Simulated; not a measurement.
# SrO (Fm-3m): Tl_Sr, q = −1, part 2 of 2

Aim: the structure, spin and electronic states of Tl_Sr in SrO (Fm-3m) with charge −1. The model is a cell of 54 host atoms with 1 Sr taken out and 1 Tl put in.

Plane-wave PAW DFT, r2SCAN; relaxation and single points of a defect supercell at fixed charge in a uniform background.

So far: The structure; Geometry, r2SCAN.

## Step 3: Single point on the relaxed structure

Level of this step: plane-wave PAW DFT, r2SCAN; single point of a charged defect supercell on the structure relaxed with r2SCAN; PAW set soft_1.

Defect states can disperse in a cell of this size, so the energy is taken again at a 2×2×2 shifted mesh, on the relaxed structure. This run also reports how far each state near the gap is spread.

The sampling is now a 2×2×2 shifted mesh.

File qm1.point/input.yaml:

```yaml
crystal:
  checkpoint: "../qm1.relax.run"
  host: checkpoint
total_charge: -1
basis:
  ecutwfc: 500
  xc_grid: 2
hamiltonian:
  xc: r2scan
  pseudopotentials: { kind: paw, paw: { folder: soft_1 } }
kpoints:
  mp_grid: { grid: [2, 2, 2], shift: [0.5, 0.5, 0.5] }
scf:
  occupations: { method: fermi_dirac, width: 0.01 }
  max_iter: 60
output:
  forces: true
  eigenvalues: true
  charged_corrections:
    epsilon: 3.86
    static_epsilon: 21.43
    defect_position: [0.5, 0.5, 0.5]
  eigenstates: { localisation: true }
  populations: true
  band_densities: [{ bands: [v1, v1] }, { bands: [c1, c1] }]
  write_density: true
  write_potential: true
  volumetric_format: npy
checkpoint:
  read: "../qm1.relax.run"
  write: "../qm1.point.run"
  compress: false
  write_wavefunctions: false
  write_every: 100000
```

Run with:

```
$ dft run input.yaml --threads 4 --pin off --max-ram 15073MiB --backend cpu --events-out ev --progress --plain --runs-dir out
```

Numbers of over 12 decimals in the logs are rounded to 6 here.

Output:

```text
[...]
crystal.checkpoint: the structure is that of <dir>, a `relax` run, at its step 4: its result, under r2scan at a charge of -1 e; 54 atoms read, 0 with a starting moment; crystal.structure_sha256 for this input is
[...]
Crystal: 54 atoms, lattice volume = 927.516 Å³
Basis set: ecut = 500 eV, 23505 PW (Γ), exchange–correlation on 160×160×160 points (8 copies of the dense FFT grid, shifted against one another)
Bands: 272, of which v1, the nominal top of the filled ones, is band 218 counted from 1 (217 counted from 0)
Symmetry: 1 space group operations
[...]
k-points: 4 of 8 (time reversal used)
[...]
Stability of the state it starts from, as read at its close in the unpolarized treatment: not read negative (Ritz values of 1 − χ₀K, real part plus size of imaginary part, from 1.1 to 1.4, by its mixing steps under no symmetry)
[...]
SCF iter   1: F=—  HF=-119322.457397 eV  |F-HF|=—  |Δ(HF+E_count)|=         —  Δρ=5.18e-4  dr2=2.79e-3  dr2_τ=1.42e-4  ethr=3.15e-7  ⟨swp⟩=11.5  Hψ=10992  notcnv=0  defer=10
eigensolver tolerance schedule calibrated: the retry pair's looser diagonalisation under-reported the residual by θ = 0.51 (0.13/decade); [...]
[...]
SCF iter   2: F=—  HF=-119322.456807 eV  |F-HF|=—  |Δ(HF+E_count)|=   5.90e-4  Δρ=2.54e-4  dr2=2.90e-4  dr2_τ=1.08e-4  ethr=3.15e-7  ⟨swp⟩=2.0  Hψ=2020  notcnv=0  defer=23
[...]
SCF iter   6: F=-119322.458486 eV  HF=-119322.458486 eV  |F-HF|=5.08e-8  |Δ(HF+E_count)|=   2.80e-8  Δρ=3.21e-6  dr2=7.35e-8  dr2_τ=1.12e-8  ethr=1.42e-11  ⟨swp⟩=22.8  Hψ=10286  notcnv=0
SCF 1 converged in 6 iterations: F = -119322.458486 eV  dr2 = 7.35e-8
[...]
SCF converged after 6 iterations
Free energy (F): -119322.458486 eV
[...]
Internal energy: -119322.458486 eV  (E = F + TS)
E sigma→0 (E₀):  -119322.458486 eV
Fermi energy:    10.201000 eV
[...]
--- Forces (eV/Å), atoms counted from 1 ---
  atom   1  Sr    -0.00119126    -0.00132372    -0.00124428
  atom   2  O      0.00010412     0.00024430    -0.00021341
  [... 6 atoms left out ...]
  atom   9  Sr     0.00103022     0.00258726     0.00221412
  [... 5 atoms left out ...]
  atom  15  Sr    -0.00348190     0.00249474     0.00038905
  [... 9 atoms left out ...]
  atom  25  Sr     0.00276869     0.00195990     0.00028030
  [... 1 atom left out ...]
  atom  27  Tl     0.00036424    -0.00048367    -0.00043652
  [... 2 atoms left out ...]
  atom  30  O     -0.00793516    -0.00718094    -0.01923155
  [... 3 atoms left out ...]
  atom  34  O     -0.00747082    -0.01910212    -0.00800342
  [... 1 atom left out ...]
  atom  36  O      0.01914069     0.00788625     0.00766947
  [... 9 atoms left out ...]
  atom  46  O     -0.01922947    -0.00738200    -0.00752541
  [... 1 atom left out ...]
  atom  48  O      0.00755594     0.01845718     0.00752555
  [... 3 atoms left out ...]
  atom  52  O      0.00766759     0.00785943     0.01880984
  [... 2 atoms left out ...]
  max |Σ_I F_I| component: 5.66e-3 eV/Å
--- Charged-cell corrections in eV (Makov–Payne, q = -1.000 e, ε = 3.860 of the electrons, 21.430 with the ions) ---
[...]
E_corr1          = +0.552417  (monopole, q²α_M/2εL)
  F Makov-Payne    = n/a  (the rows are of the electrons' constant alone; dft place-levels tells what screens the charge)
[...]
--- Band table (eV) ---
[...]
[... further k-points left out ...]
--- Löwdin populations: 54 sites ---
  site symbol       q [e]
     0     Sr      8.3333
     1      O      7.3902
  [... 6 atoms left out ...]
     8     Sr      8.3236
  [... 5 atoms left out ...]
    14     Sr      8.3234
  [... 9 atoms left out ...]
    24     Sr      8.3236
  [... 1 atom left out ...]
    26     Tl     13.0836
  [... 2 atoms left out ...]
    29      O      7.2955
  [... 3 atoms left out ...]
    33      O      7.2955
  [... 1 atom left out ...]
    35      O      7.2956
  [... 9 atoms left out ...]
    45      O      7.2955
  [... 1 atom left out ...]
    47      O      7.2956
  [... 3 atoms left out ...]
    51      O      7.2956
  [... 2 atoms left out ...]
  spilling = 0.017557 (of n_electrons = 436.000000)
--- Band densities, each state counted as filled ---
  window                                       electrons  max residual (eV)  cut levels
  bands: [v1, v1]                               2.000000            8.4e-10           0
  bands: [c1, c1]                               2.000000             3.2e-4           0
```

Wall time 1.8 min (4 threads of Arm Neoverse V2, shared host); peak memory 5.7 GiB; 6.9 min of CPU time.

In the SCF lines HF is the Harris–Foulkes energy and dr2 the Hartree energy of the density residual, in eV; the loop may stop once dr2 is under the threshold and the program's other checks hold. Hψ counts applications of the Hamiltonian.

Under r2SCAN at a 2×2×2 shifted mesh the largest force component on this structure is 0.02 eV/Å.

From eigenstates.tsv, first k-point; energies on the run's zero. The participation number counts the atoms that a state is spread over, of 54; bands count from 0.

```
spin  band  energy (eV)  occupation  participation  largest share on  share
both   212        7.382        2.00           29.3               O16   0.05
both   213        7.382        2.00           29.3               O40   0.05
both   214        7.386        2.00           20.8                O8   0.06
both   215        7.509        2.00           12.7                O2   0.14
both   216        7.509        2.00           12.7                O2   0.14
both   217        8.711        2.00            8.0              Tl27   0.22
both   218       11.835        0.00           47.9               Sr1   0.03
both   219       11.914        0.00           47.3               Sr7   0.03
both   220       11.914        0.00           47.3               Sr3   0.03
both   221       12.277        0.00           33.8              Tl27   0.09
both   222       12.404        0.00           46.2              Tl27   0.04
```

Under r2SCAN at the first k-point of a 2×2×2 shifted mesh, the highest filled state is spread over 8 of 54 atoms, and the lowest empty one, 3.12 eV above it, is spread over 48 of 54 atoms.

Valence electrons by atom (Löwdin), nearest atoms first, with the excess over far atoms of the same element, which can also hold differences between inequivalent host sites (the log counts sites from 0):

```
atom  distance from the centre (Å)  electrons  excess
Tl27                          0.00     13.084       -
 O34                          2.76      7.296  -0.083
 O30                          2.76      7.296  -0.083
 O36                          2.76      7.296  -0.083
 O46                          2.77      7.295  -0.083
 O52                          2.77      7.296  -0.083
 O48                          2.77      7.296  -0.083
 Sr9                          3.62      8.324  -0.009
```

Smooth density of the highest filled band in the ac plane at fractional y = 0.500, through the centre, with atoms of Sr and Tl within 0.45 Å of it.

Ten even steps from '_' (-0.069 Å⁻³) to '@' (0.059 Å⁻³), each cell a mean:
```
++++++++++++++++++++++++++++++++++++++++++++++++++++++++++++++
++++++++++++++++++++++++++++++++++++++++++++++++++++++++++++++
++++++++++++++++++++++++++++++++++++++++++++++++++++++++++++++
++++++++++++++++++++++++++++++++++++++++++++++++++++++++++++++
++++++++++++++++++++++++++++++++++++++++++++++++++++++++++++++
++++++++++++++++++++++++++++++++++++++++++++++++++++++++++++++
++++++++++++++++++++++++++++++++++++++++++++++++++++++++++++++
++++++++++++++++++++++++++++++++++++++++++++++++++++++++++++++
++++++++++++++++++++++****####**++++++++++++++++++++++++++++++
++++++++++++++++++++++**%%@@@@@@%%**++++++++++++++++++++++++++
++++++++++++++++++++++##@@@@####@@@@##++++++++++++++++++++++++
++++++++++++++++++++++**%%@@==__::%%@@**++++++++++++++++++++++
++++++++++++++++++++++++**@@%%==::##@@%%**++++++++++++++++++++
++++++++++++++++++++++++++**%%@@@@@@@@%%**++++++++++++++++++++
++++++++++++++++++++++++++++**##%%%%%%##**++++++++++++++++++++
++++++++++++++++++++++++++++++++********++++++++++++++++++++++
++++++++++++++++++++++++++++++++++++++++++++++++++++++++++++++
++++++++++++++++++++++++++++++++++++++++++++++++++++++++++++++
++++++++++++++++++++++++++++++++++++++++++++++++++++++++++++++
++++++++++++++++++++++++++++++++++++++++++++++++++++++++++++++
++++++++++++++++++++++++++++++++++++++++++++++++++++++++++++++
++++++++++++++++++++++++++++++++++++++++++++++++++++++++++++++
++++++++++++++++++++++++++++++++++++++++++++++++++++++++++++++
++++++++++++++++++++++++++++++++++++++++++++++++++++++++++++++
```
Columns run along a (10.9 Å), rows up along c (10.9 Å). Atoms in or near the plane, at fractional coordinates: Sr at (0.17, 0.17), Sr at (0.17, 0.50), Sr at (0.17, 0.83), Sr at (0.50, 0.17), Tl at (0.50, 0.50), Sr at (0.50, 0.83), Sr at (0.83, 0.17), Sr at (0.83, 0.50), Sr at (0.83, 0.83).

Smooth density of the lowest empty band in the ac plane at fractional y = 0.500, through the centre, with atoms of Sr and Tl within 0.45 Å of it.

Values in units of 1e-3 Å⁻³, 13 rows by 16 columns, each cell a mean:
```
2.0 2.8 3.8 2.3 1.9 2.1 3.4 3.8 2.6 2.9 3.0 3.0 3.5 3.4 3.2 2.7
3.2 4.2 2.8 2.7 2.3 2.1 3.1 3.3 3.4 3.8 3.0 3.7 4.2 3.1 4.5 3.1
2.3 3.0 2.2 2.0 3.8 3.0 3.4 3.2 1.6 3.6 2.4 2.7 4.3 2.5 4.2 3.3
2.1 1.8 2.8 3.7 2.0 2.0 2.3 2.4 3.2 3.9 2.3 2.0 2.6 3.7 4.1 3.0
2.6 2.2 2.5 3.1 2.3 1.0 0.8 1.3 1.9 3.0 3.2 2.4 2.3 2.8 3.1 3.0
3.3 4.5 3.2 3.8 2.5 1.4 0.6 1.3 1.5 1.9 2.7 3.8 3.6 4.0 3.6 2.8
2.4 3.7 2.0 1.8 3.0 2.0 1.3 2.1 2.8 1.2 1.6 2.4 2.6 1.0 4.0 2.9
3.0 3.1 4.0 3.4 3.8 3.2 2.4 1.6 1.2 0.5 0.9 2.1 3.3 3.7 3.7 3.6
2.8 3.2 2.8 2.3 2.0 2.7 3.3 2.5 1.6 1.2 1.0 1.7 3.0 2.7 2.0 2.2
2.7 4.1 4.4 3.3 2.3 2.0 3.3 3.9 2.7 2.7 2.5 2.3 3.0 3.6 2.0 2.0
2.8 4.6 1.7 3.8 3.5 2.5 3.4 2.5 1.7 3.9 2.9 3.4 3.0 0.9 3.7 2.7
3.0 3.8 4.4 4.0 4.2 3.1 3.2 3.8 3.7 3.7 2.1 1.9 2.4 3.7 3.6 3.3
2.2 3.0 3.0 3.0 2.8 2.8 3.1 2.5 2.8 3.5 2.5 2.0 2.1 3.0 3.2 1.9
```
Columns run along a (10.9 Å), rows up along c (10.9 Å). Atoms in or near the plane, at fractional coordinates: Sr at (0.17, 0.17), Sr at (0.17, 0.50), Sr at (0.17, 0.83), Sr at (0.50, 0.17), Tl at (0.50, 0.50), Sr at (0.50, 0.83), Sr at (0.83, 0.17), Sr at (0.83, 0.50), Sr at (0.83, 0.83).

Electrostatic potential energy in the ac plane at fractional y = 0.500, through the centre, with atoms of Sr and Tl within 0.45 Å of it. With pseudopotentials it is smooth inside the atoms' cores, unlike the true potential.

Values in eV, 13 rows by 16 columns, each cell a mean:
```
   9    3    3    9   11   10    5    2    7   11   11    7    1    4   10   11
   8  -21  -94  -37    7    9   -5  -82  -61    2   10    3  -56  -89  -12    9
  10   -2  -81  -94   -5    9    5  -53 -111  -22    8    9  -21 -103  -55    4
  11   11    4   -4    3   10   11    7   -3    0    8   11    9    1   -2    6
  10    7    7   10   11   11    9    8   10   11   10    8    7    9   10   11
   8  -15  -55  -11    9   10   -5  -25  -13    8   11    3  -38  -42    3   11
   9  -11 -113  -98   -3   10    1  -28  -32  -13    9    6  -49 -133  -47    6
  11    9   -7  -26   -1    9   11    1  -15   -8    9   11    5  -20  -17    5
  10   10   10    9    9   10   10   10   10   10   11   10    9    9    9   10
   8   -6  -16    4   11   10    0  -20   -4    9   10    4  -16  -11    8   11
   8  -23 -126  -70    3   10   -2 -100 -109   -9    9    4  -64 -127  -31    8
  11    5  -39  -60   -3   10    9  -16  -63  -17    7   10   -3  -56  -35    4
  11   11    9    6    7   10   11   10    7    6    9   11   10    8    6    9
```
Columns run along a (10.9 Å; values clipped at the 3rd and 97th percentile), rows up along c (10.9 Å). Atoms in or near the plane, at fractional coordinates: Sr at (0.17, 0.17), Sr at (0.17, 0.50), Sr at (0.17, 0.83), Sr at (0.50, 0.17), Tl at (0.50, 0.50), Sr at (0.50, 0.83), Sr at (0.83, 0.17), Sr at (0.83, 0.50), Sr at (0.83, 0.83).

From the caveats of place-levels on the r2SCAN run of this state at a 2×2×2 shifted mesh, each cut to its opening words:

- charge −1: it parts from the run at its places by a charge that spreads by about 1.7 Å along one vector (1.5 Å or more is wide), by its potential at epsilon 3.86, taken [...]
- charge −1: its alignment with the host at atomic sites is doubtful: the cell is too small to show whether the defect's potential has decayed: take a larger one

## Step 4: Results

```yaml
charge: −1
total_moment: none, the run has no spin polarisation
energy_gained_in_the_first_finished_relaxation_of_this_state_as_set_up: 1.66 eV, from the randomly displaced start
largest_displacement_from_the_ideal_sites: 0.18 Å
neighbours_of_tl27: O 2.76, O 2.76, O 2.76, O 2.76, O 2.76, O 2.77 Å
move_of_tl27_off_its_site: 0.00 Å
highest_filled_state_at_the_first_k_point: spread over 8 of 54 atoms
lowest_empty_state_at_the_first_k_point: 3.12 eV above it, spread over 48 of 54 atoms
```

In words: At charge −1 the cell relaxes by 1.66 eV from its start (a figure that depends in part on that start) in its first finished relaxation; after the last one (r2SCAN) atoms stand up to 0.18 Å from the ideal sites; at the first k-point the highest filled state is spread over 8 of 54 atoms and the lowest empty one lies 3.12 eV above it. place-levels (r2SCAN) holds charge −1 at 0 μB, and puts (0/−1) at 1.46 eV above the valence top, with a gap of 3.80 eV. The energy fell by 1.662 eV from the randomly displaced start; against the sites as typed, O48 ends farthest off, by 0.18 Å, once the mean shift is taken out. Against a neutral run at the same places, place-levels reads the difference in charge as wide (1.75 Å where it is widest against the cell, wide from 1.55 Å); the carrier so read can be that of either run. Keep in mind: r2SCAN makes the gap too small and tends to spread out bound carriers; spin–orbit coupling, which can matter with heavy atoms, is left out.

[Logs are printed without paths, hosts, clocks, repeated set-up lines and the standing remarks that a program may print on its own settings, such as how far it seeks lower states.]

[Hosts, paths, dates, database ids (printed as entryN), source tags and the programs' standing remarks are cut or masked in the printed files.]

[A defect's name tells the site on which it was built; relaxed atoms can leave that site.]

[For some hosts the program warned that the k-mesh of the response run may be too coarse for force constants and the static dielectric constant; such warnings are not shown here.]
